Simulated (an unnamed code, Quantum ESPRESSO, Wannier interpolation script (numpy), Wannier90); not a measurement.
# NbRu: spin Hall conductivity from Wannier functions, part 2 of 2

Wanted: a Wannier model of NbRu with spin–orbit coupling and its spin Hall conductivity.

Quantum ESPRESSO and Wannier90; PBE, plane waves, spinors with spin–orbit coupling; Wannier interpolation.

So far. Step 2 (SCF on spinors): The run, held to time reversal, converged; its Fermi energy lies at 20.17 eV on this program's zero.

### 7. Check of the interpolation

Level of this step: PBE plane-wave DFT on spinors with spin-orbit coupling, PseudoDojo norm-conserving fully relativistic potentials; Wannier interpolation (Wannier90).

Before any sum the model is held against the path.

w.win

```
(the same file with)
geninterp = true
```

Started as:

```sh
> OMP_NUM_THREADS=1 postw90.x w > geninterp.out
```

Output:

```text
[excerpt: banners, tables of k-points and intermediate centres left out]
                                    SYSTEM
                                    ------
                              Lattice Vectors (Ang)
                    a_1     2.328933  -1.637125   0.000000
                    a_2     2.328933   1.637125   0.000000
                    a_3    -0.014487   0.000000   4.237087
                   Unit Cell Volume:      32.30995  (Ang^3)
                        Reciprocal-Space Vectors (Ang^-1)
                    b_1     1.348941  -1.918969   0.004612
                    b_2     1.348941   1.918969   0.004612
                    b_3    -0.000000   0.000000   1.482902
 *----------------------------------------------------------------------------*
 |   Site       Fractional Coordinate          Cartesian Coordinate (Ang)     |
 +----------------------------------------------------------------------------+
 | nb   1   0.00000   0.00000   0.00000   |    0.00000   0.00000   0.00000    |
 | ru   1   0.50000   0.50000   0.50000   |    2.32169   0.00000   2.11854    |
 *----------------------------------------------------------------------------*
 *-------------------------------- POSTW90 -----------------------------------*
 |  Number of Wannier Functions               :                36             |
 |  Number of electrons per state             :                 1             |
 |  Scissor shift applied to conduction bands :             0.000             |
 |  Number of valence bands                   :       not defined             |
 |  Fermi energy (eV)                         :             0.000             |
 |  Output verbosity (1=low, 5=high)          :                 1             |
 |  Timing Level (1=low, 5=high)              :                 1             |
[... cut ...]
 *------------------------Generic Band Interpolation--------------------------*
 |  Compute Properties at given k-points      :                 T             |
 |  Calculate band gradients                  :                 F             |
 |  Write data into a single file             :                 T             |
 *----------------------------------------------------------------------------*
 *---------------------------------- K-MESH ----------------------------------*
 +----------------------------------------------------------------------------+
 |                    Distance to Nearest-Neighbour Shells                    |
 |                    ------------------------------------                    |
 |          Shell             Distance (Ang^-1)          Multiplicity         |
 |          -----             -----------------          ------------         |
 +----------------------------------------------------------------------------+
 | The b-vectors are chosen automatically                                     |
 | The following shells are used:                       1,  2,  3,  4         |
 +----------------------------------------------------------------------------+
 |                        Shell   # Nearest-Neighbours                        |
 |                        -----   --------------------                        |
 |                          1               4                                 |
 |                          2               2                                 |
 |                          3               2                                 |
 |                          4               4                                 |
 +----------------------------------------------------------------------------+
 | Completeness relation is fully satisfied [Eq. (B1), PRB 56, 12847 (1997)]  |
 +----------------------------------------------------------------------------+
 |                  b_k Vectors (Ang^-1) and Weights (Ang^2)                  |
 |                  ----------------------------------------                  |
 |            No.         b_k(x)      b_k(y)      b_k(z)        w_b           |
 |            ---        --------------------------------     --------        |
 +----------------------------------------------------------------------------+
 |                           b_k Directions (Ang^-1)                          |
 |                           -----------------------                          |
 |            No.           x           y           z                         |
 |            ---        --------------------------------                     |
 +----------------------------------------------------------------------------+
 Reading restart information from file w.chk :
 written on   at 01:30:10 ... done
 *---------------------------------------------------------------------------*
 |                      Generic Band Interpolation routines                  |
 *---------------------------------------------------------------------------*
 |                                All done.                                  |
 *---------------------------------------------------------------------------*
 *===========================================================================*
 *===========================================================================*
 All done: postw90 exiting
```

Hardware: 1 MPI rank of Arm Neoverse V2, shared host.

Wannier model against the run's bands. The electronic bands at the labelled points (eV, zero at the Fermi level; # counts the bands kept):

| point | #9 | #10 | #11 | #12 | #13 | #14 | #15 | #16 |
| --- | --- | --- | --- | --- | --- | --- | --- | --- |
| Γ | -1.61 | -1.61 | -0.60 | -0.60 | -0.21 | -0.21 | 0.72 | 0.72 |
| halfway | -1.72 | -1.72 | -0.72 | -0.71 | -0.63 | -0.63 | -0.36 | -0.36 |
| C | -1.37 | -1.37 | 1.26 | 1.26 | 1.43 | 1.43 | 1.92 | 1.92 |
| halfway | -2.06 | -2.06 | -1.45 | -1.45 | -0.66 | -0.66 | 0.15 | 0.15 |
| C2 | -1.37 | -1.37 | 1.26 | 1.26 | 1.43 | 1.43 | 1.92 | 1.92 |
| halfway | -0.15 | -0.15 | 1.56 | 1.56 | 1.87 | 1.87 | 2.54 | 2.55 |
| Y2 | 1.04 | 1.04 | 1.27 | 1.27 | 1.60 | 1.60 | 2.61 | 2.62 |
| halfway | -2.14 | -2.14 | -1.62 | -1.62 | 0.65 | 0.65 | 1.56 | 1.56 |
| Γ | -1.61 | -1.61 | -0.60 | -0.60 | -0.21 | -0.21 | 0.72 | 0.72 |
| halfway | -2.26 | -2.26 | -1.50 | -1.50 | 0.04 | 0.09 | 0.83 | 0.85 |
| M2 | -1.97 | -1.97 | -1.01 | -1.01 | -0.08 | -0.08 | 1.25 | 1.25 |

The same for DFT:

| point | #9 | #10 | #11 | #12 | #13 | #14 | #15 | #16 |
| --- | --- | --- | --- | --- | --- | --- | --- | --- |
| Γ | -1.61 | -1.61 | -0.60 | -0.60 | -0.21 | -0.21 | 0.72 | 0.72 |
| C | -1.36 | -1.36 | 1.29 | 1.29 | 1.42 | 1.42 | 1.94 | 1.94 |
| C2 | -1.36 | -1.36 | 1.29 | 1.29 | 1.42 | 1.42 | 1.94 | 1.94 |
| Y2 | 1.01 | 1.01 | 1.20 | 1.20 | 1.58 | 1.58 | 2.53 | 2.53 |
| Γ | -1.61 | -1.61 | -0.60 | -0.60 | -0.21 | -0.21 | 0.72 | 0.72 |
| M2 | -1.96 | -1.96 | -1.04 | -1.04 | -0.04 | -0.04 | 1.25 | 1.25 |

Numbers from this step:

* miss along the path near the Fermi energy, r.m.s.: 0.0187 eV
* miss along the path near the Fermi energy, largest: 0.0659 eV

### 8. Sums over the zone

The spin Berry curvature peaks sharply where spin–orbit coupling splits states near the Fermi energy, so the sum is repeated on finer meshes, and a temperature smooths the occupation step.

A script takes Wannier90's subspace and gauge as they are, with no iterations of its own, and reads the exact spin matrices. Pairs of states closer than 0.02 eV are damped in the spin and orbital sums (the key broadening serves the optics alone). Meshes are rounded to multiples of the Wannier mesh, and the results are averaged over the point group, which imposes its zeros and equalities. The key l_leaves_out drops the listed p shells from the orbital operator. 

berry.in

```
seed = w
model = wannier90
reduce_mesh = true
fermi_energy = 20.16998
temperature = 300
threads = 4
electrons = 13
meshes = 20 20 12  40 40 24  60 60 36
outer_window = 12.98 61.29
frozen_window = 12.98 23.17
l_leaves_out = 2 5  # p shells of the metals
broadening = 0.1
```

Started as:

```sh
> python berry.py berry.in
```

Output:

```text
Wannier interpolation of Berry-phase quantities

 bands 74, functions 36, k-points 75 (5 5 3), neighbours 12
 states in the outer window: 68 to 72; frozen: 16 to 24
 subspace: Omega_I = 31.4720 A^2 [...]; least singular value of the projections 4.96e-02; [...]; share on the trial orbitals 0.9708
 total spread 37.4154 A^2
   n      centre (A)                     spread (A^2)
   1    0.0002   -0.8911   -0.0001     1.1701
   2    0.0000   -0.8910   -0.0001     1.1651
   3    0.6989   -0.0001    0.5426     1.1071
   4   -0.6985    0.0001   -0.5432     1.1096
   5    0.6991   -0.0001   -0.5427     1.1093
   6   -0.6995    0.0002    0.5428     1.1040
[...]
sums are averaged over 8 operations of the point group (4 with time reversal)
 Fermi level of the model for 13 electrons at 300 K: 20.1835 eV (+13 meV from the typed one)
 model ready after 6 s

 anomalous Hall conductivity at the Fermi level (S/cm)
   mesh            T = 0: yz          zx          xy    |  T: yz          zx          xy       seconds   points summed
   20   20   12          0.0         0.0         0.0  |         0.0         0.0         0.0       3.1      4800
   40   40   24          0.0         0.0         0.0  |         0.0         0.0         0.0       7.2     11250
   60   60   36          0.0         0.0         0.0  |         0.0         0.0         0.0      22.4     35700
 mesh 20 20 12: spin Hall z:xy x:yz y:zx      84.2     226.9     -59.6; orbital    3150.3    4508.2    2895.6; Nernst   0.000   0.000   0.000
 mesh 40 40 24: spin Hall z:xy x:yz y:zx     140.2     423.2     -56.2; orbital    2983.3    4532.1    2700.8; Nernst   0.000   0.000   0.000
 mesh 60 60 36: spin Hall z:xy x:yz y:zx     117.6     382.4     -24.7; orbital    2963.7    4519.6    2688.0; Nernst   0.000   0.000   0.000
 largest part removed by the averaging on the shifted mesh 20 20 12 (noise of model and mesh): ahc 16, shc 43, ohc 338

 at the Fermi level, T = 300 K: states below 13.000, density of states 2.658 /eV a cell
[...]
plasma energies xx yy zz (eV):    6.638    6.794    7.172
[...]
spin Hall conductivity ((hbar/e) S/cm); rows current, columns field
   x         0.0       -2.9        0.0
           -14.5        0.0      382.4
             0.0     -390.9        0.0
   y       -13.6        0.0       27.5
             0.0        8.0        0.0
           -24.7        0.0       -5.7
   z         0.0      117.6        0.0
          -138.7        0.0        9.9
             0.0      -15.8        0.0
 orbital (atom-centred) Hall conductivity ((hbar/e) S/cm); rows current, columns field
   x         0.0      -24.7        0.0
           -11.7        0.0     4519.6
             0.0    -4668.4        0.0
   y       -10.0        0.0    -1561.9
             0.0       -9.2        0.0
          2688.0        0.0      -17.6
   z         0.0     2963.7        0.0
         -3035.9        0.0        2.5
             0.0      -21.1        0.0
[...]
done after 39 s
```

Elapsed: 39 s, on 4 threads; peak memory 0.46 GiB; 2.5 min of CPU time.

The model follows the run's bands within 1.5 eV of the Fermi energy to 19 meV r.m.s. and 66 meV at worst, inside the 50 and 400 meV that were set as limits.

On the meshes from coarse to fine the spin Hall component z:xy at 300 K reads 84, 140 and 118 (hbar/e) S/cm. The last step changes it by about 19 %, so the sum is not converged.

T = 300 K, mesh [60, 60, 36]. Spin Hall conductivity against shift of the Fermi energy, zero at the neutral filling; values in (hbar/e) S/cm:

| shift of the Fermi energy (eV) | z:xy | x:yz | y:zx |
| --- | --- | --- | --- |
| -1.50 | -204 | -541 | 4.2 |
| -1.40 | -227 | -451 | -155 |
| -1.35 | -263 | -339 | -344 |
| -1.25 | -351 | -282 | -534 |
| -1.20 | -361 | -274 | -529 |
| -1.10 | -358 | -261 | -431 |
| -1.00 | -301 | -212 | -364 |
| -0.95 | -301 | -173 | -324 |
| -0.85 | -343 | -151 | -232 |
| -0.75 | -298 | -145 | -262 |
| -0.70 | -273 | -152 | -294 |
| -0.60 | -173 | -153 | -305 |
| -0.55 | -119 | -160 | -303 |
| -0.45 | 5.7 | -65.2 | -205 |
| -0.35 | 164 | -3.3 | -83.7 |
| -0.30 | 236 | 49.3 | -25.8 |
| -0.20 | 297 | 163 | 125 |
| -0.10 | 202 | 213 | 13.3 |
| -0.05 | 151 | 286 | -15.8 |
| 0.00 | 118 | 382 | -24.7 |
| 0.05 | 90.3 | 435 | -25.8 |
| 0.10 | 53.4 | 372 | -14.5 |
| 0.20 | -27.2 | 233 | 14.7 |
| 0.30 | -137 | 189 | 85.5 |
| 0.35 | -233 | 147 | 104 |
| 0.45 | -277 | 117 | 117 |
| 0.55 | -259 | 131 | 79.2 |
| 0.60 | -221 | 95.7 | 62.5 |
| 0.70 | -169 | 105 | 26.8 |
| 0.75 | -106 | 175 | 11.7 |
| 0.85 | -52.9 | 200 | 9.6 |
| 0.95 | -9.1 | 112 | 93.3 |
| 1.00 | 9 | 99.4 | 151 |
| 1.10 | 7.2 | 67.8 | 259 |
| 1.20 | 32.4 | 56.4 | 295 |
| 1.25 | 62.4 | 38.4 | 260 |
| 1.35 | 70.2 | 35 | 129 |
| 1.40 | 75.3 | 31.9 | 78.7 |
| 1.50 | 62.1 | 54.9 | -45.1 |

Lorentzian half width 0.1 eV; sound only where both levels lie in the frozen window. Interband conductivity against photon energy:

| photon energy (eV) | Re xx (S/cm) | Re yy (S/cm) | Re zz (S/cm) |
| --- | --- | --- | --- |
| 0.0000 | 1998 | 2845 | 2469 |
| 0.2500 | 3491 | 4979 | 4347 |
| 0.5000 | 5122 | 5977 | 6778 |
| 0.7500 | 5863 | 5498 | 7385 |
| 1.0000 | 6697 | 6183 | 8041 |
| 1.2500 | 8402 | 7421 | 7178 |
| 1.5000 | 7068 | 8892 | 6655 |
| 1.7500 | 5856 | 10793 | 6528 |
| 2.0000 | 6049 | 11586 | 6558 |
| 2.2500 | 6695 | 10708 | 7278 |
| 2.5000 | 7378 | 9379 | 8026 |
| 2.7500 | 7679 | 8588 | 9048 |
| 3.0000 | 8419 | 7888 | 9951 |
| 3.2500 | 9239 | 7298 | 10893 |
| 3.5000 | 9777 | 7415 | 12069 |
| 3.7500 | 9406 | 8106 | 11888 |
| 4.0000 | 9626 | 9268 | 10637 |
| 4.2500 | 9770 | 10352 | 9766 |
| 4.5000 | 9594 | 10321 | 9063 |
| 4.7500 | 8605 | 8836 | 8214 |
| 5.0000 | 7723 | 7630 | 8319 |
| 5.2500 | 6911 | 6978 | 8352 |
| 5.5000 | 6116 | 6037 | 8303 |
| 5.7500 | 5155 | 5719 | 7401 |
| 6.0000 | 4503 | 5004 | 6359 |

### 9. Spin Hall conductivity by postw90

postw90 gives one component by its own formula, as a check of size and sign.

w.win

```
(the same file with)
berry = true
berry_task = shc
shc_method = qiao
berry_kmesh = 20 20 12
shc_alpha = 1
shc_beta = 2
shc_gamma = 3
kubo_adpt_smr = false
kubo_smr_fixed_en_width = 0.1
fermi_energy_min = 19.1700
fermi_energy_max = 21.1700
fermi_energy_step = 0.1
```

Started as:

```sh
> OMP_NUM_THREADS=1 mpirun -n 4 postw90.x w > shc.out
```

Output:

```text
[excerpt: banners, tables of k-points and intermediate centres left out]
                                    SYSTEM
                                    ------
                              Lattice Vectors (Ang)
                    a_1     2.328933  -1.637125   0.000000
                    a_2     2.328933   1.637125   0.000000
                    a_3    -0.014487   0.000000   4.237087
                   Unit Cell Volume:      32.30995  (Ang^3)
                        Reciprocal-Space Vectors (Ang^-1)
                    b_1     1.348941  -1.918969   0.004612
                    b_2     1.348941   1.918969   0.004612
                    b_3    -0.000000   0.000000   1.482902
 *----------------------------------------------------------------------------*
 |   Site       Fractional Coordinate          Cartesian Coordinate (Ang)     |
 +----------------------------------------------------------------------------+
 | nb   1   0.00000   0.00000   0.00000   |    0.00000   0.00000   0.00000    |
 | ru   1   0.50000   0.50000   0.50000   |    2.32169   0.00000   2.11854    |
 *----------------------------------------------------------------------------*
 *-------------------------------- POSTW90 -----------------------------------*
 |  Number of Wannier Functions               :                36             |
 |  Number of electrons per state             :                 1             |
 |  Scissor shift applied to conduction bands :             0.000             |
 |  Number of valence bands                   :       not defined             |
 |  Fermi energy     :      21 steps from   19.170 to   21.170 eV             |
 |  Output verbosity (1=low, 5=high)          :                 1             |
 |  Timing Level (1=low, 5=high)              :                 1             |
[... cut ...]
 +----------------------------------------------------------------------------+
 | Completeness relation is fully satisfied [Eq. (B1), PRB 56, 12847 (1997)]  |
 +----------------------------------------------------------------------------+
 |                  b_k Vectors (Ang^-1) and Weights (Ang^2)                  |
 |                  ----------------------------------------                  |
 |            No.         b_k(x)      b_k(y)      b_k(z)        w_b           |
 |            ---        --------------------------------     --------        |
 +----------------------------------------------------------------------------+
 |                           b_k Directions (Ang^-1)                          |
 |                           -----------------------                          |
 |            No.           x           y           z                         |
 |            ---        --------------------------------                     |
 +----------------------------------------------------------------------------+
 Reading restart information from file w.chk :
 written on   at 01:30:10 ... done
 Reading overlaps from w.mmn in get_AA_R
 Reading spin matrices from w.spn in get_SS_R : Created
 Reading spin matrices from w.spn in get_SHC_R : Created
 Reading overlaps from w.mmn in get_SHC_R
 Properties calculated in module  b e r r y
   * Spin Hall Conductivity
     Qiao's SHC (Phys.Rev.B 98.214402)
     Fermi energy scan
 Calculation started
 Interpolation grid: 20 20 12
 Using fixed smearing
       fixed smearing width    0.100 eV
 Output data files related to Spin Hall conductivity:
   * w-shc-fermiscan.dat
 All done: postw90 exiting
```

4 MPI ranks.

T = 0 K, mesh [20, 20, 12]. Table of spin Hall conductivity, z:xy by shift of the Fermi energy, zero at the Fermi energy typed for the model:

| shift of the Fermi energy (eV) | spin Hall conductivity, z:xy ((hbar/e) S/cm) |
| --- | --- |
| -1.000 | -282 |
| -0.900 | -227 |
| -0.800 | -253 |
| -0.700 | -240 |
| -0.600 | -272 |
| -0.500 | -112 |
| -0.400 | -26.8 |
| -0.300 | -36.4 |
| -0.200 | 274 |
| -0.100 | 580 |
| 0.000 | 138 |
| 0.100 | -50.6 |
| 0.200 | -32.5 |
| 0.300 | -271 |
| 0.400 | -1141 |
| 0.500 | -168 |
| 0.600 | -409 |
| 0.700 | -331 |
| 0.800 | -121 |
| 0.900 | -14.1 |
| 1.000 | 7.3 |

The scan is centred on the Fermi energy typed for the model. At zero temperature and on this coarse mesh it is a rough check: at zero shift it gives 138, and the dense sum at 300 K gave 118 for this component. The two also damp close pairs of states differently (0.1 and 0.02 eV), which matters where spin–orbit splittings are that small.

### 10. Outcome

```
spin Hall conductivity z:xy (spin:current,field) at 300 K : 118 (hbar/e) S/cm
Wannier functions                                         : 36, miss along the path 19 meV r.m.s. near the Fermi energy
```

**Reading.** The spin Hall conductivity z:xy is 118 (hbar/e) S/cm (in doubt, see below). Within ±1.0 eV this spin Hall component is largest in size, about -343, with the Fermi energy shifted by -0.85 eV, and it changes sign in that range; away from zero shift the mesh wasn't checked. The largest component of the tensor is another one, x:zy with -391 on the last mesh and -446 on the one before. In doubt: the spin Hall value (not converged in the mesh). Only the intrinsic part is computed; wherever there are carriers, scattering adds side-jump and skew parts of either sign. The cell comes from a database of computed structures and need not be a phase that has been made.

[Logs and program files are shortened in this print: banners, set-up blocks, solver, clock and traceback lines can be left out without a mark of their own.]

[Logs are printed without paths, hosts, clocks, repeated set-up lines and the standing remarks that a program may print on its own settings, such as how far it seeks lower states.]

[Hosts, paths, dates, database ids (printed as entryN), source tags and the programs' standing remarks are cut or masked in the printed files.]

[Where a cell is said to come from a database of computed structures, the database is the Materials Project.]

[Lattice constants of own cells that a recipe calls measured were typed without a cited source.]

[This study's Quantum ESPRESSO runs used version 7.5.]
